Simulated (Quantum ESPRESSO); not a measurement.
# PrSb: parallel and opposed starts

Aim: find out which collinear order of PrSb costs least.

Method: PBE with U = 7.5 eV on Pr f (atomic projectors); plane waves with SSSP 1.3 efficiency PBE potentials, no spin-orbit coupling, in Quantum ESPRESSO 7.5.

### Step 1. The starting structure

It takes space group P4/mmm (No. 123, tetragonal). The conventional cell has a = 3.860 Å, b = 3.860 Å, c = 3.187 Å, α = 90.00°, β = 90.00°, γ = 90.00°. Nearest to Pr lie 8 Sb at 3.16 Å and 2 Pr at 3.19 Å. Nearest to Sb lie 8 Pr at 3.16 Å and 2 Sb at 3.19 Å. Farther neighbours are not listed.

As a file:

```cif
data_structure
_symmetry_space_group_name_H-M 'P 1'
_symmetry_Int_Tables_number 1
_cell_length_a 3.8600
_cell_length_b 3.8600
_cell_length_c 3.1870
_cell_angle_alpha 90.000
_cell_angle_beta 90.000
_cell_angle_gamma 90.000
_cell_volume 47.49
loop_
_atom_site_label
_atom_site_type_symbol
_atom_site_fract_x
_atom_site_fract_y
_atom_site_fract_z
_atom_site_occupancy
Pr1 Pr 0.00000 0.00000 0.00000 1
Sb2 Sb 0.50000 0.50000 0.50000 1
```

The cell comes from the Crystallography Open Database.

### Step 2. Run 1 (ferro +)

The signs are those of the starting moments on the seeded atoms, the atoms that are given a moment.

The input, pw.in:

```
&CONTROL
  calculation = 'scf'
  prefix = 'pwscf'
  outdir = './tmp'
  pseudo_dir = './pseudo'
  disk_io = 'nowf'
  tprnfor = .true.
  tstress = .true.
/
&SYSTEM
  ibrav = 0
  celldm(1) = 8
  nat = 2
  ntyp = 2
  ecutwfc = 50
  ecutrho = 400
  nbnd = 22
  occupations = 'smearing'
  smearing = 'fd'
  degauss = 0.00999582
  nspin = 2
  starting_magnetization(1) = 0.1538
  starting_magnetization(2) = 0
/
&ELECTRONS
  conv_thr = 4d-09
  electron_maxstep = 150
  mixing_beta = 0.3
/
ATOMIC_SPECIES
Pr    140.9077 Pr.paw.z_13.atompaw.wentzcovitch.v1.2.upf
Sb    121.7600 sb_pbe_v1.4.uspp.F.UPF
CELL_PARAMETERS alat
   0.9117928551319    0.0000000000000    0.0000000000000
   0.0000000000000    0.9117928551319    0.0000000000000
   0.0000000000000    0.0000000000000    0.7528196448978
ATOMIC_POSITIONS crystal
Pr      0.0000000000    0.0000000000    0.0000000000
Sb      0.5000000000    0.5000000000    0.5000000000
K_POINTS automatic
8 8 8 0 0 0
HUBBARD {atomic}
U Pr-4f 7.5000
```

Started as:

```console
$ OMP_NUM_THREADS=1 mpirun -n 4 pw.x -nk 4 -in pw.in > pw.out
```

The program printed:

```text
Program PWSCF v.7.5 starts

     file Pr.paw.z_13.atompaw.wentzcovitch.v1.2.upf: wavefunction(s)  6S 0P 5D 0D 0F renormalized
     Message from routine setup:
     using ibrav=0 with symmetry is DISCOURAGED, use correct ibrav instead

     K-points division:     npool     =       4
     Subspace diagonalization in iterative solution of the eigenvalue problem:

     G-vector sticks info
     --------------------
     sticks:   dense  smooth     PW     G-vecs:    dense   smooth      PW
     Sum        1693     853    261                43283    15335    2635

     Using Slab Decomposition

     bravais-lattice index     =            0
     lattice parameter (alat)  =       8.0000  a.u.
     unit-cell volume          =     320.4448 (a.u.)^3
     number of atoms/cell      =            2
     number of atomic types    =            2
     number of electrons       =        28.00
     number of Kohn-Sham states=           22
     kinetic-energy cutoff     =      50.0000  Ry
     charge density cutoff     =     400.0000  Ry
     scf convergence threshold =      4.0E-09
     mixing beta               =       0.3000
     number of iterations used =            8  plain     mixing
     Exchange-correlation=  SLA  PW   PBX  PBC
                           (   1   4   3   4   0   0   0)
     Hubbard projectors: atomic
     Hubbard parameters of DFT+U (Dudarev formulation) in eV:
     U(Pr-4f) =  7.5000

     Internal variables: lda_plus_u =T, lda_plus_u_kind = 0

     Internal variables: orbital_resolved =F, hub_pot_fix =F, apply_U = F

     celldm(1)=   8.000000  celldm(2)=   0.000000  celldm(3)=   0.000000
     celldm(4)=   0.000000  celldm(5)=   0.000000  celldm(6)=   0.000000

     crystal axes: (cart. coord. in units of alat)
               a(1) = (   0.911793   0.000000   0.000000 )
               a(2) = (   0.000000   0.911793   0.000000 )
               a(3) = (   0.000000   0.000000   0.752820 )

     reciprocal axes: (cart. coord. in units 2 pi/alat)
               b(1) = (  1.096740  0.000000  0.000000 )
               b(2) = (  0.000000  1.096740  0.000000 )
               b(3) = (  0.000000  0.000000  1.328339 )

     PseudoPot. # 1 for Pr read from file:
     Pr.paw.z_13.atompaw.wentzcovitch.v1.2.upf
     Pseudo is Projector augmented-wave + core cor, Zval = 13.0
     Generated using ATOMPAW code
     Shape of augmentation charge: BESSEL
     Using radial grid of 1103 points,  8 beta functions with:
                l(1) =   0
                l(2) =   0
                l(3) =   1
                l(4) =   1
                l(5) =   2
                l(6) =   2
                l(7) =   3
                l(8) =   3
     Q(r) pseudized with 0 coefficients

     PseudoPot. # 2 for Sb read from file:
     sb_pbe_v1.4.uspp.F.UPF
     Pseudo is Ultrasoft + core correction, Zval = 15.0
     Generated by new atomic code, or converted to UPF format
     Using radial grid of  891 points,  6 beta functions with:
                l(1) =   0
                l(2) =   0
                l(3) =   1
                l(4) =   1
                l(5) =   2
                l(6) =   2
     Q(r) pseudized with  8 coefficients,  rinner =    1.350   1.350   1.350
                                                       1.350   1.350

     atomic species   valence    mass     pseudopotential
     Pr               13.00   140.90770     Pr( 1.00)
     Sb               15.00   121.76000     Sb( 1.00)

     Starting magnetic structure
     atomic species   magnetization
     Pr              0.154
     Sb              0.000

     16 Sym. Ops., with inversion, found

   Cartesian axes

     site n.     atom                  positions (alat units)
         1        Pr     tau(   1) = (   0.0000000   0.0000000   0.0000000  )
         2        Sb     tau(   2) = (   0.4558964   0.4558964   0.3764098  )

     number of k points=    75  Fermi-Dirac smearing, width (Ry)=  0.0100
                       cart. coord. in units 2pi/alat
        k(    1) = (   0.0000000   0.0000000   0.0000000), wk =   0.0019531
        k(    2) = (   0.0000000   0.0000000   0.1660424), wk =   0.0039062
        k(    3) = (   0.0000000   0.0000000   0.3320849), wk =   0.0039062
        k(    4) = (   0.0000000   0.0000000   0.4981273), wk =   0.0039062
        k(    5) = (   0.0000000   0.0000000  -0.6641697), wk =   0.0019531
        [... 70 further k-points ...]

     Dense  grid:    43283 G-vectors     FFT dimensions: (  48,  48,  40)

     Smooth grid:    15335 G-vectors     FFT dimensions: (  36,  36,  27)

     Generating pointlists ...
     new r_m :   0.3080 (alat units)  2.4637 (a.u.) for type    1
     new r_m :   0.3080 (alat units)  2.4637 (a.u.) for type    2

     Initial potential from superposition of free atoms

     starting charge      26.9926, renormalised to      28.0000

     STARTING HUBBARD OCCUPATIONS:

     =================== HUBBARD OCCUPATIONS ===================
     ------------------------ ATOM    1 ------------------------
     Tr[ns(  1)] (up, down, total) =   2.00000  0.00000  2.00000
     Atomic magnetic moment for atom   1 =   2.00000
     [... lines left out ...]
     Number of occupied Hubbard levels =    2.0000

     Atomic wfc used for Hubbard projectors are NOT orthogonalized

     Starting wfcs are   41 randomized atomic wfcs
     Checking if some PAW data can be deallocated...

     Self-consistent Calculation

     iteration #  1     ecut=    50.00 Ry     beta= 0.30
     Davidson diagonalization with overlap
     ethr =  1.00E-02,  avg # of iterations =  2.5

     =================== HUBBARD OCCUPATIONS ===================
     ------------------------ ATOM    1 ------------------------
     Tr[ns(  1)] (up, down, total) =   0.23245  0.06702  0.29947
     Atomic magnetic moment for atom   1 =   0.16543
     [... lines left out ...]
     Number of occupied Hubbard levels =    0.2995

     total energy              =    -692.46463159 Ry
     estimated scf accuracy    <       2.08605156 Ry

     total magnetization       =     0.57 Bohr mag/cell
     absolute magnetization    =     0.62 Bohr mag/cell

     iteration #  2     ecut=    50.00 Ry     beta= 0.30
     Davidson diagonalization with overlap
     ethr =  7.45E-03,  avg # of iterations =  2.8

     total energy              =    -692.28308188 Ry
     estimated scf accuracy    <       5.37644600 Ry

     total magnetization       =     4.46 Bohr mag/cell
     absolute magnetization    =     4.46 Bohr mag/cell

     iteration #  3     ecut=    50.00 Ry     beta= 0.30
     Davidson diagonalization with overlap
     ethr =  7.45E-03,  avg # of iterations =  1.9

     total energy              =    -692.66156930 Ry
     estimated scf accuracy    <       0.84012546 Ry

     total magnetization       =     0.71 Bohr mag/cell
     absolute magnetization    =     0.79 Bohr mag/cell

     [... further iterations left out ...]

     iteration # 36     ecut=    50.00 Ry     beta= 0.30
     Davidson diagonalization with overlap
     ethr =  1.05E-08,  avg # of iterations =  2.4

     total energy              =    -693.29901744 Ry
     estimated scf accuracy    <       0.00000014 Ry

     total magnetization       =     2.07 Bohr mag/cell
     absolute magnetization    =     2.16 Bohr mag/cell

     iteration # 37     ecut=    50.00 Ry     beta= 0.30
     Davidson diagonalization with overlap
     ethr =  5.07E-10,  avg # of iterations =  4.8

     total energy              =    -693.29901756 Ry
     estimated scf accuracy    <       0.00000009 Ry

     total magnetization       =     2.07 Bohr mag/cell
     absolute magnetization    =     2.16 Bohr mag/cell

     iteration # 38     ecut=    50.00 Ry     beta= 0.30
     Davidson diagonalization with overlap
     ethr =  3.26E-10,  avg # of iterations =  3.2

     total energy              =    -693.29901760 Ry
     estimated scf accuracy    <       0.00000002 Ry

     total magnetization       =     2.07 Bohr mag/cell
     absolute magnetization    =     2.16 Bohr mag/cell

     iteration # 39     ecut=    50.00 Ry     beta= 0.30
     Davidson diagonalization with overlap
     ethr =  6.06E-11,  avg # of iterations =  2.3

     Magnetic moment per site  (integrated on atomic sphere of radius R)
     atom   1 (R=0.308)  charge= 10.8038  magn=  2.0311
     atom   2 (R=0.308)  charge= 13.6186  magn= -0.0368

     End of self-consistent calculation

     =================== HUBBARD OCCUPATIONS ===================
     ------------------------ ATOM    1 ------------------------
     Tr[ns(  1)] (up, down, total) =   2.02860  0.05155  2.08015
     Atomic magnetic moment for atom   1 =   1.97705
     [... lines left out ...]
     Number of occupied Hubbard levels =    2.0802

     Number of k-points >= 100: set verbosity='high' to print the bands.

     the Fermi energy is    16.0500 ev

!    total energy              =    -693.29901761 Ry
     estimated scf accuracy    <          3.8E-09 Ry
     smearing contrib. (-TS)   =      -0.00502851 Ry
     internal energy E=F+TS    =    -693.29398911 Ry

     The total energy is F=E-TS. E is the sum of the following terms:
     one-electron contribution =     -64.24286943 Ry
     hartree contribution      =      55.61229532 Ry
     xc contribution           =     -56.52540551 Ry
     ewald contribution        =    -208.73660987 Ry
     Hubbard energy            =       0.02470642 Ry
     one-center paw contrib.   =    -419.42610603 Ry

     total magnetization       =     2.07 Bohr mag/cell
     absolute magnetization    =     2.16 Bohr mag/cell

     convergence has been achieved in  39 iterations

     Forces acting on atoms (cartesian axes, Ry/au):

     atom    1 type  1   force =     0.00000000    0.00000000    0.00000000
     atom    2 type  2   force =     0.00000000    0.00000000    0.00000000

     Total force =     0.000000     Total SCF correction =     0.000000

     Computing stress (Cartesian axis) and pressure

          total   stress  (Ry/bohr**3)                   (kbar)     P=      226.88
   0.00154884   0.00000000   0.00000000          227.84        0.00        0.00
   0.00000000   0.00154884   0.00000000            0.00      227.84        0.00
   0.00000000   0.00000000   0.00152928            0.00        0.00      224.96

=------------------------------------------------------------------------------=
   JOB DONE.
=------------------------------------------------------------------------------=
```

Wall time 1.9 min (4 MPI ranks of Arm Neoverse V2, shared host); peak memory 0.95 GiB; 7.7 min of CPU time.

Spin moment in the atom's sphere by atom:

```tsv
atom	spin moment in the atom's sphere (μB)
Pr1	2.03
Sb2	-0.04
```

Numbers from this step:

```
smearing term TS       : 0.06842 eV
pressure               : 22.69 GPa
magnetization          : 2.069 μB
absolute magnetization : 2.165 μB
final state            : ferromagnetic
```

### Step 3. Run 2, typed as antiferro q=(0,1/2,0) +−

This order needs a doubled cell of 4 atoms. The wavevector q is in fractions of the reciprocal vectors of the crystal's primitive cell, as the cells of these inputs are built from it; moments change sign between cells as cos(2π q·R).

The input, pw.in:

```
&CONTROL
  calculation = 'scf'
  prefix = 'pwscf'
  outdir = './tmp'
  pseudo_dir = './pseudo'
  disk_io = 'nowf'
  tprnfor = .true.
  tstress = .true.
/
&SYSTEM
  ibrav = 0
  celldm(1) = 8
  nat = 4
  ntyp = 3
  ecutwfc = 50
  ecutrho = 400
  nbnd = 37
  occupations = 'smearing'
  smearing = 'fd'
  degauss = 0.00999582
  nspin = 2
  starting_magnetization(1) = 0.1538
  starting_magnetization(2) = -0.1538
  starting_magnetization(3) = 0
/
&ELECTRONS
  conv_thr = 8d-09
  electron_maxstep = 150
  mixing_beta = 0.3
/
ATOMIC_SPECIES
Pr1   140.9077 Pr.paw.z_13.atompaw.wentzcovitch.v1.2.upf
Pr2   140.9077 Pr.paw.z_13.atompaw.wentzcovitch.v1.2.upf
Sb    121.7600 sb_pbe_v1.4.uspp.F.UPF
CELL_PARAMETERS alat
   0.9117928551319    0.0000000000000    0.0000000000000
   0.0000000000000    1.8235857102639    0.0000000000000
   0.0000000000000    0.0000000000000    0.7528196448978
ATOMIC_POSITIONS crystal
Pr1     0.0000000000    0.0000000000    0.0000000000
Pr2     0.0000000000    0.5000000000    0.0000000000
Sb      0.5000000000    0.2500000000    0.5000000000
Sb      0.5000000000    0.7500000000    0.5000000000
K_POINTS automatic
8 4 8 0 0 0
HUBBARD {atomic}
U Pr1-4f 7.5000
U Pr2-4f 7.5000
```

The program printed:

```text
     [... lines left out ...]
Program PWSCF v.7.5 starts
     [... lines left out ...]
     number of atoms/cell      =            4
     [... lines left out ...]
     number of electrons       =        56.00
     number of Kohn-Sham states=           37
     kinetic-energy cutoff     =      50.0000  Ry
     charge density cutoff     =     400.0000  Ry
     scf convergence threshold =      8.0E-09
     [... lines left out ...]
      8 Sym. Ops., with inversion, found
     [... lines left out ...]
     number of k points=    75  Fermi-Dirac smearing, width (Ry)=  0.0100
     [... lines left out ...]
     iteration # 83     ecut=    50.00 Ry     beta= 0.30
     [... lines left out ...]
[key lines of the parts left out:]
total energy              =   -1386.53763448 Ry
total magnetization       =     0.49 Bohr mag/cell
```

It took 14 min on 4 MPI ranks; peak memory 1.6 GiB.

Residual by cycle:

cycle, log10 residual and a bar from the least value:
```
        1        1.7 ############################
        8        2.0 ##############################
       16        0.6 ##################
       23        1.1 ######################
       30        0.8 ###################
       38        0.5 #################
       45        0.1 #############
       53        0.4 ################
       60       -0.5 ########
       67       -1.2 ##
       75       -1.4 
       82       -0.9 ####
```

The run was cut off at its time limit.

After 82 cycles the residual stands at 0.12.

### Step 4. Run 3, typed as antiferro q=(0,1/2,1/2) +−

This order needs a doubled cell of 4 atoms.

Edit pw.in of step 3 so:

```diff
@@ -37,3 +37,3 @@
    0.0000000000000    1.8235857102639    0.0000000000000
-   0.0000000000000    0.0000000000000    0.7528196448978
+   0.0000000000000    0.9117928551319    0.7528196448978
 ATOMIC_POSITIONS crystal
@@ -41,4 +41,4 @@
 Pr2     0.0000000000    0.5000000000    0.0000000000
-Sb      0.5000000000    0.2500000000    0.5000000000
-Sb      0.5000000000    0.7500000000    0.5000000000
+Sb      0.5000000000    0.0000000000    0.5000000000
+Sb      0.5000000000    0.5000000000    0.5000000000
 K_POINTS automatic
```

The program printed:

```text
     [... lines left out ...]
Program PWSCF v.7.5 starts
     [... lines left out ...]
     number of atoms/cell      =            4
     [... lines left out ...]
     number of electrons       =        56.00
     number of Kohn-Sham states=           37
     kinetic-energy cutoff     =      50.0000  Ry
     charge density cutoff     =     400.0000  Ry
     scf convergence threshold =      8.0E-09
     [... lines left out ...]
      8 Sym. Ops., with inversion, found
     [... lines left out ...]
     number of k points=    65  Fermi-Dirac smearing, width (Ry)=  0.0100
     [... lines left out ...]
     iteration # 79     ecut=    50.00 Ry     beta= 0.30
     [... lines left out ...]
[key lines of the parts left out:]
total energy              =   -1386.46399364 Ry
total magnetization       =     0.06 Bohr mag/cell
```

The job ended after 15 min (4 MPI ranks; peak memory 1.6 GiB).

Residual by cycle:

cycle, log10 residual and a bar from the least value:
```
        1        1.7 #############################
        8        1.9 ##############################
       15        1.2 #########################
       22        1.2 #########################
       29        0.7 ######################
       36       -0.5 #############
       43       -0.8 ###########
       50       -1.6 ######
       57       -2.0 ###
       64       -1.0 ##########
       71       -0.7 ############
       78       -2.4
```

The run was cut off at its time limit.

After 78 cycles the residual stands at 0.0043.

(Part 1 of 2 ends here.)

[Logs and program files are shortened in this print: banners, set-up blocks, solver, clock and traceback lines can be left out without a mark of their own.]

[Logs are printed without paths, hosts, clocks, repeated set-up lines and the standing remarks that a program may print on its own settings, such as how far it seeks lower states.]

[Hosts, paths, dates, database ids (printed as entryN), source tags and the programs' standing remarks are cut or masked in the printed files.]

[Where a cell is said to come from a database of computed structures, the database is the Materials Project.]
